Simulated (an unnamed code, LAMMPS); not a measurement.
**Which site? F in place of O in glassy 68B2O3-32K2O (mol %) (83 atoms)**

Aim: make F in place of O at several sites of glassy 68B2O3-32K2O (mol %) (83 atoms), relax each, and compare their energies.

Method: Kohn-Sham DFT, revPBE, PAW (set soft_2), plane waves, in the unnamed code.

## Step 1: Starting point

The cell holds 83 atoms: 26 B, 12 K and 45 O. Cell: a = 10.412 Å, b = 10.412 Å, c = 10.412 Å, α = 90.0°, β = 90.0°, γ = 90.0°. 83 atoms (26 B, 12 K, 45 O) placed at random at 2.19 g/cm³, melted at 3000 K for 20 ps at fixed volume with the Buckingham and Coulomb pair potential of Guillot and Sator (Geochim. Cosmochim. Acta 71, 1249 (2007)) with the boron terms of Wang et al. (J. Non-Cryst. Solids 498, 294 (2018)). Quenched from 3000 K to 300 K at 100 K/ps and fixed volume, held 10 ps at zero pressure, then minimised at fixed cell.

Limits known from the start: The quench rate of 100 K/ps is orders of magnitude faster than experiment, which tends to freeze in extra defects. The network of bonds at the start is that of the classical potential that made the cell, and needn't be the one that DFT or experiment would give. Sampling is at Γ alone, for a cell whose shortest periodic width is 10 Å.

## Step 2: Single point at the start

The forces at the start show how far the geometry lies from a minimum of this functional.

The input, input.yaml:

```yaml
crystal:
  lattice:
    - [10.41178, 0.0, 0.0]
    - [0.0, 10.41178, 0.0]
    - [0.0, 0.0, 10.41178]
  atoms:
    - { symbol: B, position: [0.62407, 0.09273, 0.41654] }
    - { symbol: B, position: [0.97746, 0.71876, 0.00684] }
    - { symbol: B, position: [0.62419, 0.28584, 0.14321] }
    - { symbol: B, position: [0.85517, 0.28789, 0.02731] }
    - { symbol: B, position: [0.3192, 0.67159, 0.06141] }
    - { symbol: B, position: [0.17745, 0.18054, 0.32383] }
    - { symbol: B, position: [0.17215, 0.72858, 0.85959] }
    - { symbol: B, position: [0.87859, 0.12135, 0.83971] }
    - { symbol: B, position: [0.84153, 0.52062, 0.89211] }
    - { symbol: B, position: [0.40904, 0.10394, 0.85574] }
    - { symbol: B, position: [0.15685, 0.57954, 0.25826] }
    - { symbol: B, position: [0.58264, 0.02598, 0.67929] }
    - { symbol: B, position: [0.76808, 0.66308, 0.69569] }
    - { symbol: B, position: [0.75308, 0.28964, 0.68344] }
    - { symbol: B, position: [0.65962, 0.65087, 0.45448] }
    - { symbol: B, position: [0.79184, 0.30375, 0.43091] }
    - { symbol: B, position: [0.64306, 0.85444, 0.29648] }
    - { symbol: B, position: [0.4064, 0.93418, 0.0697] }
    - { symbol: B, position: [0.98857, 0.36966, 0.25526] }
    - { symbol: B, position: [0.70384, 0.50552, 0.25982] }
    - { symbol: B, position: [0.53874, 0.55036, 0.00587] }
    - { symbol: B, position: [0.67497, 0.77251, 0.04123] }
    - { symbol: B, position: [0.5633, 0.32538, 0.85959] }
    - { symbol: B, position: [0.77571, 0.89118, 0.81954] }
    - { symbol: B, position: [0.43174, 0.1319, 0.24616] }
    - { symbol: B, position: [0.88176, 0.68667, 0.23551] }
    - { symbol: K, position: [0.41094, 0.42829, 0.35729] }
    - { symbol: K, position: [0.34476, 0.854, 0.40792] }
    - { symbol: K, position: [0.0088, 0.54019, 0.55505] }
    - { symbol: K, position: [0.12391, 0.38495, 0.82643] }
    - { symbol: K, position: [0.36144, 0.27114, 0.58242] }
    - { symbol: K, position: [0.89234, 0.97372, 0.52036] }
    - { symbol: K, position: [0.12807, 0.03057, 0.05177] }
    - { symbol: K, position: [0.25883, 0.34388, 0.04334] }
    - { symbol: K, position: [0.10254, 0.82155, 0.48341] }
    - { symbol: K, position: [0.45752, 0.74597, 0.73518] }
    - { symbol: K, position: [0.8897, 0.02995, 0.19223] }
    - { symbol: K, position: [0.13245, 0.00232, 0.68196] }
    - { symbol: O, position: [0.29858, 0.18095, 0.26564] }
    - { symbol: O, position: [0.835, 0.19721, 0.73746] }
    - { symbol: O, position: [0.04913, 0.49945, 0.24594] }
    - { symbol: O, position: [0.27875, 0.14917, 0.83956] }
    - { symbol: O, position: [0.69588, 0.65661, 0.58302] }
    - { symbol: O, position: [0.6647, 0.53513, 0.38579] }
    - { symbol: O, position: [0.62025, 0.06686, 0.55716] }
    - { symbol: O, position: [0.2099, 0.59776, 0.37899] }
    - { symbol: O, position: [0.6658, 0.95268, 0.75433] }
    - { symbol: O, position: [0.79474, 0.5881, 0.20724] }
    - { symbol: O, position: [0.66721, 0.97674, 0.3454] }
    - { symbol: O, position: [0.49397, 0.12205, 0.3727] }
    - { symbol: O, position: [0.8779, 0.98834, 0.82972] }
    - { symbol: O, position: [0.07277, 0.78001, 0.93501] }
    - { symbol: O, position: [0.9171, 0.18423, 0.95091] }
    - { symbol: O, position: [0.51099, 0.22, 0.169] }
    - { symbol: O, position: [0.88093, 0.36359, 0.35056] }
    - { symbol: O, position: [0.14235, 0.0814, 0.40508] }
    - { symbol: O, position: [0.46168, 0.0538, 0.73002] }
    - { symbol: O, position: [0.42294, 0.00545, 0.18228] }
    - { symbol: O, position: [0.09136, 0.28001, 0.29856] }
    - { symbol: O, position: [0.78424, 0.33592, 0.56163] }
    - { symbol: O, position: [0.41459, 0.99892, 0.95218] }
    - { symbol: O, position: [0.81442, 0.78064, 0.73957] }
    - { symbol: O, position: [0.54965, 0.44019, 0.92925] }
    - { symbol: O, position: [0.65709, 0.82003, 0.16652] }
    - { symbol: O, position: [0.63903, 0.41174, 0.19078] }
    - { symbol: O, position: [0.94622, 0.74732, 0.13394] }
    - { symbol: O, position: [0.8314, 0.39726, 0.94034] }
    - { symbol: O, position: [0.36779, 0.80509, 0.07748] }
    - { symbol: O, position: [0.73871, 0.84436, 0.9479] }
    - { symbol: O, position: [0.79355, 0.55472, 0.77086] }
    - { symbol: O, position: [0.62853, 0.65106, 0.00374] }
    - { symbol: O, position: [0.16991, 0.72938, 0.72751] }
    - { symbol: O, position: [0.42512, 0.57806, 0.07188] }
    - { symbol: O, position: [0.63995, 0.32001, 0.74875] }
    - { symbol: O, position: [0.71338, 0.20187, 0.39142] }
    - { symbol: O, position: [0.72931, 0.23973, 0.07406] }
    - { symbol: O, position: [0.93851, 0.32736, 0.13181] }
    - { symbol: O, position: [0.61366, 0.75759, 0.38648] }
    - { symbol: O, position: [0.26732, 0.66306, 0.92792] }
    - { symbol: O, position: [0.92195, 0.60991, 0.95139] }
    - { symbol: O, position: [0.21656, 0.63732, 0.15243] }
    - { symbol: O, position: [0.49229, 0.2158, 0.8895] }
    - { symbol: O, position: [0.88476, 0.7348, 0.35911] }
kpoints:
  mp_grid: { grid: [1, 1, 1] }
hamiltonian:
  xc: revpbe
scf:
  occupations: { method: fixed }
output:
  forces: true
```

Run with:

```
> dft run input.yaml --threads 4 --pin off --max-ram 8192MiB --backend cpu --events-out ev --progress --plain --runs-dir out
```

Numbers of over 12 decimals in the logs are rounded to 6 here.

The program printed:

```text
Engine: dft, aarch64-unknown-linux-gnu
Pseudopotentials: kind: paw
Pseudopotential: B, paw, valence charge 3, recommended cutoff 420 eV (normal), B.paw
Pseudopotential: K, paw, valence charge 9, recommended cutoff 420 eV (normal), K.paw
Pseudopotential: O, paw, valence charge 6, recommended cutoff 420 eV (normal), O.paw
Functional definition: revPBE
  parameter kappa = 1.245
  parameter beta = 0.066725
  exchange = pbe_x(kappa = kappa, mu = beta*pi^2/3)
  correlation = pbe_c(beta = beta)
Crystal: 83 atoms, lattice volume = 1128.691 Å³
Basis set: ecut = 420 eV, 22119 PW (Γ), exchange–correlation on 144×144×144 points (8 copies of the dense FFT grid, shifted against one another)
Bands: 311, of which v1, the nominal top of the filled ones, is band 228 counted from 1 (227 counted from 0)
Symmetry: 1 space group operations
Space group: P1 (ITA 1), of the structure as read, at distance tolerance 1.0e-4 Å
k-points: 1
Non-local potential: B, projectors of the file, l = 0: 2, l = 1: 2, l = 2: 1
Non-local potential: K, projectors of the file, l = 0: 3, l = 1: 2, l = 2: 2
Non-local potential: O, projectors of the file, l = 0: 2, l = 1: 2, l = 2: 1
PAW form: soft (Blöchl's): semilocal exchange-correlation on the pseudo side does not see the compensation charge
PAW frozen core: B, regenerated for the run's functional, and the local potential with it (the file was generated under x = pbe(κ = 0.804, μ = 0.219515), c = pbe(β = 0.066725))
PAW frozen core: K, regenerated for the run's functional, and the local potential with it (the file was generated under x = pbe(κ = 0.804, μ = 0.219515), c = pbe(β = 0.066725))
PAW frozen core: O, regenerated for the run's functional, and the local potential with it (the file was generated under x = pbe(κ = 0.804, μ = 0.219515), c = pbe(β = 0.066725))
PAW one-centre angular grid: B, 110 points (default); XC on 64 Gauss nodes
PAW one-centre angular grid: K, 110 points (default); XC on 64 Gauss nodes
PAW one-centre angular grid: O, 110 points (default); XC on 64 Gauss nodes
Initial density: superposition of atomic densities (neutral atoms: chi_scale 0, normalization atom), corrected by the library's trained network
Initial wavefunctions: pseudopotential atomic-orbital guess
Functional: x = revpbe(κ = 1.245, μ = 0.219515), c = pbe(β = 0.066725)
SCF iter   1: F=—  HF=-48219.764323 eV  |F-HF|=—  |Δ(HF+E_count)|=         —  Δρ=4.92e-3  dr2=4.20e-1  ethr=1.77e-3  ⟨swp⟩=6.0  Hψ=1003  notcnv=0  defer=81
preconditioner: auto → Resta (q_TF=auto, 2.346 Å⁻¹)  ε∞=3.0  [insulator: Δε(μ)=2.153 eV  Ē_g=16.317 eV  n_scr=250 (ndim 8)  ℏωp=23.0 eV  f_vac=0.153  ε∞_Penn≈3.0]
SCF iter   2: F=—  HF=-48219.712674 eV  |F-HF|=—  |Δ(HF+E_count)|=   5.16e-2  Δρ=2.53e-3  dr2=1.01e-1  ethr=9.22e-5  ⟨swp⟩=3.0  Hψ=422  notcnv=0  defer=81
SCF iter   3: F=—  HF=-48219.714860 eV  |F-HF|=—  |Δ(HF+E_count)|=   2.19e-3  Δρ=1.22e-3  dr2=3.31e-2  ethr=2.21e-5  ⟨swp⟩=4.0  Hψ=409  notcnv=0  defer=66
automatic band count: iteration 3 solves 296 bands in place of 311: the levels show a gap, and the empty bands left out lie too high to hold charge; the band table lists the bands solved (type scf.n_extra_bands for more)
SCF iter   4: F=—  HF=-48219.717016 eV  |F-HF|=—  |Δ(HF+E_count)|=   2.16e-3  Δρ=5.49e-4  dr2=4.51e-3  ethr=7.27e-6  ⟨swp⟩=5.0  Hψ=413  notcnv=0  defer=66
SCF iter   5: F=—  HF=-48219.718759 eV  |F-HF|=—  |Δ(HF+E_count)|=   1.74e-3  Δρ=2.92e-4  dr2=1.14e-3  ethr=9.89e-7  ⟨swp⟩=4.0  Hψ=415  notcnv=0  defer=66
SCF iter   6: F=—  HF=-48219.719590 eV  |F-HF|=—  |Δ(HF+E_count)|=   8.31e-4  Δρ=1.04e-4  dr2=1.30e-4  ethr=2.51e-7  ⟨swp⟩=3.0  Hψ=416  notcnv=0  defer=66
SCF iter   7: F=—  HF=-48219.719775 eV  |F-HF|=—  |Δ(HF+E_count)|=   1.85e-4  Δρ=4.71e-5  dr2=2.36e-5  ethr=2.84e-8  ⟨swp⟩=3.0  Hψ=421  notcnv=0  defer=66
SCF iter   8: F=—  HF=-48219.721313 eV  |F-HF|=—  |Δ(HF+E_count)|=   1.54e-3  Δρ=1.81e-5  dr2=3.61e-6  ethr=5.17e-9  ⟨swp⟩=3.0  Hψ=523  notcnv=0  defer=66
SCF iter   9: F=—  HF=-48219.721320 eV  |F-HF|=—  |Δ(HF+E_count)|=   6.64e-6  Δρ=9.50e-6  dr2=9.39e-7  ethr=7.91e-10  ⟨swp⟩=3.0  Hψ=425  notcnv=0  defer=66
SCF iter  10: F=—  HF=-48219.721321 eV  |F-HF|=—  |Δ(HF+E_count)|=   7.65e-7  Δρ=3.20e-6  dr2=1.13e-7  ethr=2.06e-10  ⟨swp⟩=2.0  Hψ=414  notcnv=0  defer=66
SCF iter  11: F=-48219.721321 eV  HF=-48219.721321 eV  |F-HF|=2.64e-8  |Δ(HF+E_count)|=   2.48e-7  Δρ=1.24e-6  dr2=1.72e-8  ethr=2.19e-11  ⟨swp⟩=5.0  Hψ=861  notcnv=0
SCF 1 converged in 11 iterations: F = -48219.721321 eV  dr2 = 1.72e-8
  greatest PAW one-centre occupation: 0.988 electrons in one spin orbital (limit 2), on the K atom at site 34 (counted from 0), in its partial waves of l = 0
SCF converged after 11 iterations
Free energy (F): -48219.721321 eV
Harris-Foulkes:  -48219.721321 eV  (|F-HF|=2.64e-8)
Internal energy: -48219.721321 eV  (E = F + TS)
E sigma→0 (E₀):  -48219.721321 eV
Fermi energy:    4.095509 eV
--- Per-component energies (eV) ---
  E_band       = -2800.891967
  E_kinetic    = 12235.780302
  E_local      = -33394.729919  (includes V_loc(G=0)·N_el)
  E_nonlocal   = 2566.361466
  E_hartree    = 12500.853806
  E_xc         = -5772.679947
  E_vxc        = -7180.274967  (∫ρ·V_xc dr)
  E_paw        = -18664.360374  (= ΣΔE_a)
  E_vpaw       = -2029.851859  (= ΣTr[D̂ρ^β])
  E_aug_tail   = 0.113513  (compensation charges beyond the density's cutoff)
  E_ewald      = -17689.699174
  E_core_change = -1.360994  (= ΣΔE_core)
  E_smearing   = -0.000000  (= −TS)
  E_closure    = 0.000000  (closes the sum)
  Σ components = -48219.721321   (vs F -48219.721321, Δ=0.00e0)
--- Forces (eV/Å), atoms counted from 1 ---
  atom   1  B     -1.61467130     0.50520669     0.17150979
  atom   2  B     -0.24803563    -1.99420664    -0.25871700
  atom   3  B      0.77077581    -1.22246477     0.15649127
  atom   4  B     -0.54446603     1.97255418     1.80592488
  atom   5  B     -0.11956070     0.87590571     0.28462979
  atom   6  B     -0.75396303    -0.34635461     0.53015637
  atom   7  B      0.19573015    -1.27957835    -0.31246979
  atom   8  B     -1.99312246     0.40866772     0.79839471
  atom   9  B      0.92563651    -0.52564199     1.80124877
  atom  10  B     -0.08813355     0.12587811     0.33895626
  atom  11  B      0.56336195    -0.60203890     0.52363980
  atom  12  B      0.70251701    -0.06274282     0.45848077
  atom  13  B      0.55720236     1.43963843     1.92966955
  atom  14  B     -0.92969824    -0.68568471     0.44351126
[...]
atom  82  O      0.88332886     2.57702572     0.29670720
  atom  83  O      1.09678282     0.40485157    -0.56649561
  max |Σ_I F_I| component: 3.08e-5 eV/Å
```

Wall time 15 s (4 threads of Arm Neoverse N1, shared host); peak memory 1.2 GiB; 57 s of CPU time.

The column dr2 measures how far the density is from self-consistency, as an energy; F and HF (Harris–Foulkes) agree once it is small.

The r.m.s. force at the start is 0.93 eV/Å.

(Continued in part 2 of 4.)

[Logs are printed without paths, hosts, clocks, repeated set-up lines and the standing remarks that a program may print on its own settings, such as how far it seeks lower states.]

[Hosts, paths, dates, database ids (printed as entryN), source tags and the programs' standing remarks are cut or masked in the printed files.]
